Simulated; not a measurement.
# Meshes and cutoff for the phonons of Be2B (Fm-3m), part 3 of 3

How do the frequencies of Be2B (Fm-3m) move with q mesh, k mesh and cutoff?

DFT PBEsol, scalar-relativistic, plane waves, PAW; PAW set soft_1.

So far. Step 9 (Another k mesh, q mesh 2×2×2): The highest optical mode at the zone centre (no LO-TO term) is 704.1 cm⁻¹, +0.0 cm⁻¹ against the base run. Step 10 (Another k mesh, k-mesh 24×24×24, q mesh 2×2×2): The highest optical mode at the zone centre (no LO-TO term) is 703.1 cm⁻¹, -1.0 cm⁻¹ against the base run. The relaxed cell has a = 4.553 Å (conventional setting).

### Step 14. Another cutoff, cutoff 290 eV, q mesh 2×2×2

The cutoff is set to 290 eV on a small fixed q mesh.

Contents of input.yaml:

```yaml
crystal:
  lattice:
    - [0.0, 2.2763530371, 2.2763530371]
    - [2.2763530371, 0.0, 2.2763530371]
    - [2.2763530371, 2.2763530371, 0.0]
  atoms:
    - { symbol: Be, position: [0.25, 0.25, 0.25] }
    - { symbol: Be, position: [0.75, 0.75, 0.75] }
    - { symbol: B, position: [0.0, 0.0, 0.0] }
kpoints:
  mp_grid: { grid: [16, 16, 16] }
hamiltonian:
  xc: pbesol
  pseudopotentials: { kind: paw, paw: { folder: soft_1 }, xc_functional: pbe }
scf:
  occupations: { method: methfessel_paxton, width: 0.2 }
output:
  eigenvalues: true
phonons:
  method: dfpt
  qmesh: [2, 2, 2]
  temperatures: { t_max: 1000, t_step: 50 }
  qpath:
    path:
      - [[0.0, 0.0, 0.0], [0.5, 0.0, 0.5], [0.625, 0.25, 0.625]]
      - [[0.375, 0.375, 0.75], [0.0, 0.0, 0.0], [0.5, 0.5, 0.5], [0.5, 0.25, 0.75], [0.5, 0.0, 0.5]]
    npoints: 10
basis:
  ecutwfc: 290
```

Command:

```
$ dft run input.yaml --threads 4 --pin off --max-ram 10240MiB --backend cpu --events-out ev --progress --plain --runs-dir out
```

Numbers of over 12 decimals in the logs are rounded to 6 here.

What it wrote:

```text
[...]
Crystal: 3 atoms, lattice volume = 23.591 Å³
Basis set: ecut = 290 eV, 259 PW (Γ), exchange–correlation on 36×36×36 points (8 copies of the dense FFT grid, shifted against one another)
Bands: 8, of which v1, the nominal top of the filled ones, is band 4 counted from 1 (3 counted from 0)
Symmetry: 48 space group operations
k-points: 145 of 4096
[...]
SCF iter   1: F=—  HF=-333.429746 eV  |F-HF|=—  |Δ(HF+E_count)|=         —  Δρ=4.80e-2  dr2=8.04e-1  ethr=3.10e-3  ⟨swp⟩=5.2  Hψ=8057  notcnv=0
[...]
SCF iter   7: F=-333.137753 eV  HF=-333.137753 eV  |F-HF|=5.68e-14  |Δ(HF+E_count)|=  1.25e-10  S|Δr|=    0.00e0  Δρ=7.36e-8  dr2=8.42e-13  ethr=1.00e-12  ⟨swp⟩=5.9  Hψ=4143  notcnv=0
SCF 1 converged in 7 iterations: F = -333.137753 eV  dr2 = 8.42e-13
[...]
SCF converged after 7 iterations
[...]
Free energy (F): -333.137753 eV
[...]
Internal energy: -333.137352 eV  (E = F + TS)
E sigma→0 (E₀):  -333.137653 eV
Entropy (-TS):   -0.000400 eV (-0.133 meV/atom)
Fermi energy:    6.934191 eV
[...]
--- Band table (eV; the first three rows and the last of 145) ---
[...]
ASR residual: 6.424e-5 → 0.000e0 eV/Å²; symmetrization residual: 1.212e-8 eV/Å²
  ASR residual per site (eV/Å²): 6.42e-5 6.42e-5 2.09e-6
  Γ frequencies (cm⁻¹): 0.00 0.00 0.00 510.96 510.96 510.96 697.10 697.10 697.10
--- Phonons (arbitrary-q DFPT): 3 irreducible q on the 2×2×2 mesh ---
[...]
interpolated dispersion: 62 rows × 9 modes
[...]
```

Wall time 8.9 s (4 threads of AMD EPYC 7R13 (Zen 3), shared host); peak memory 0.71 GiB.

The run finished; it serves as a test, and its numbers are not taken as the result.

### Step 15. Another cutoff, cutoff 360 eV, q mesh 2×2×2

The cutoff is set to 360 eV on a small fixed q mesh.

Changes to input.yaml since step 14:

```diff
@@ -28,2 +28,2 @@
 basis:
-  ecutwfc: 290
+  ecutwfc: 360
```

What it wrote:

```text
[...]
Crystal: 3 atoms, lattice volume = 23.591 Å³
Basis set: ecut = 360 eV, 339 PW (Γ), exchange–correlation on 40×40×40 points (8 copies of the dense FFT grid, shifted against one another)
Bands: 8, of which v1, the nominal top of the filled ones, is band 4 counted from 1 (3 counted from 0)
Symmetry: 48 space group operations
k-points: 145 of 4096
[...]
Fermi energy:    6.925934 eV
[...]
--- Band table (eV; the first three rows and the last of 145) ---
[...]
ASR residual: 3.259e-5 → 0.000e0 eV/Å²; symmetrization residual: 4.784e-8 eV/Å²
  ASR residual per site (eV/Å²): 2.42e-5 2.42e-5 3.26e-5
  Γ frequencies (cm⁻¹): 0.00 0.00 0.00 512.43 512.43 512.43 704.44 704.44 704.44
--- Phonons (arbitrary-q DFPT): 3 irreducible q on the 2×2×2 mesh ---
[...]
interpolated dispersion: 62 rows × 9 modes
[...]
[key lines of the parts left out:]
SCF converged after 7 iterations
Free energy (F): -333.208678 eV
```

Wall time 12 s (4 threads); peak memory 0.78 GiB; 44 s of CPU time.

Frequencies (cm⁻¹) solved at each irreducible wavevector; negative means imaginary. Frequencies by wavevector, by row:

```
q in reciprocal lattice units  star  mode 1  mode 2  mode 3  mode 4  mode 5  mode 6  mode 7  mode 8  mode 9
                        0 0 0     1       0       0       0   512.4   512.4   512.4   704.4   704.4   704.4
                     0 0 -0.5     4   331.6   331.6   481.2   481.2   506.3   566.9   662.9   702.9   702.9
                  0 -0.5 -0.5     3   419.6   419.6   481.2   481.2     483   514.4   652.4   687.2   687.2
```

The highest optical mode at the zone centre (no LO-TO term) is 704.4 cm⁻¹, +0.3 cm⁻¹ against the base run.

### Step 16. Another cutoff, cutoff 550 eV, q mesh 2×2×2

The cutoff is set to 550 eV on a small fixed q mesh.

Changes to input.yaml since step 15:

```diff
@@ -28,2 +28,2 @@
 basis:
-  ecutwfc: 360
+  ecutwfc: 550
```

What it wrote:

```text
[...]
Crystal: 3 atoms, lattice volume = 23.591 Å³
Basis set: ecut = 550 eV, 701 PW (Γ), exchange–correlation on 50×50×50 points (8 copies of the dense FFT grid, shifted against one another)
Bands: 8, of which v1, the nominal top of the filled ones, is band 4 counted from 1 (3 counted from 0)
Symmetry: 48 space group operations
k-points: 145 of 4096
[...]
Fermi energy:    6.924832 eV
[...]
--- Band table (eV; the first three rows and the last of 145) ---
[...]
ASR residual: 2.210e-5 → 0.000e0 eV/Å²; symmetrization residual: 1.295e-7 eV/Å²
  ASR residual per site (eV/Å²): 3.05e-6 3.05e-6 2.21e-5
  Γ frequencies (cm⁻¹): 0.00 0.00 0.00 512.15 512.15 512.15 704.10 704.10 704.10
--- Phonons (arbitrary-q DFPT): 3 irreducible q on the 2×2×2 mesh ---
[...]
interpolated dispersion: 62 rows × 9 modes
[...]
[key lines of the parts left out:]
SCF converged after 7 iterations
Free energy (F): -333.216871 eV
```

Run time: 20 s. Hardware: 4 threads; peak memory 1 GiB; 73 s of CPU time.

The highest optical mode at the zone centre (no LO-TO term) is 704.1 cm⁻¹, -0.0 cm⁻¹ against the base run.

### Step 17. What came out

```yaml
mean_frequency_q_mesh_2x2x2: 522 cm⁻¹
mean_frequency_q_mesh_3x3x3: 524 cm⁻¹
highest_optical_mode_at_the_zone_centre_no_lo_to_term_k_mesh_6x6x6: 699 cm⁻¹
highest_optical_mode_at_the_zone_centre_no_lo_to_term_k_mesh_8x8x8: 706 cm⁻¹
highest_optical_mode_at_the_zone_centre_no_lo_to_term_k_mesh_12x12x12: 710 cm⁻¹
highest_optical_mode_at_the_zone_centre_no_lo_to_term_k_mesh_16x16x16: 704 cm⁻¹
highest_optical_mode_at_the_zone_centre_no_lo_to_term_k_mesh_24x24x24: 703 cm⁻¹
highest_optical_mode_at_the_zone_centre_no_lo_to_term_cutoff_170_ev: 776 cm⁻¹
highest_optical_mode_at_the_zone_centre_no_lo_to_term_cutoff_230_ev: 711 cm⁻¹
highest_optical_mode_at_the_zone_centre_no_lo_to_term_cutoff_290_ev: 697 cm⁻¹
highest_optical_mode_at_the_zone_centre_no_lo_to_term_cutoff_360_ev: 704 cm⁻¹
highest_optical_mode_at_the_zone_centre_no_lo_to_term_cutoff_550_ev: 704 cm⁻¹
```

In words: Over the whole q mesh series, coarse runs included, the mean frequency runs from 521.0 to 524.2 cm⁻¹; from 2×2×2 on it stays within 3.2 cm⁻¹ of the finest run (4×4×4), against a tolerance of 5.2. The k mesh changes along this series too, so part of the change is its. Over the whole k mesh series, coarse runs included, the lowest mode on the q mesh (acoustic modes at Γ apart) runs from 329.1 to 332.6 cm⁻¹; the two finest runs still differ by up to 11.0 cm⁻¹ in a solved mode, so convergence is not shown. Over the whole cutoff series, coarse runs included, the lowest mode on the q mesh (acoustic modes at Γ apart) runs from 313.6 to 335.0 cm⁻¹; from 290 eV on all solved modes stay within 7.0 cm⁻¹ of the finest run (550 eV), against a tolerance of 7.0. All runs share the cell relaxed at the base settings, which is not exactly at rest under another k mesh or cutoff. With no gap, or one that is small against the smearing, the frequencies hang on the k mesh and the smearing, most of all near Kohn anomalies. The phonon runs are without spin polarisation, although the cell has an odd electron count. The PAW files were made for PBE and serve the other functionals too. These are harmonic frequencies at zero temperature: anharmonic shifts, linewidths and thermal expansion are left out.

[Logs are printed without paths, hosts, clocks, repeated set-up lines and the standing remarks that a program may print on its own settings, such as how far it seeks lower states.]

[Hosts, paths, dates, database ids (printed as entryN), source tags and the programs' standing remarks are cut or masked in the printed files.]
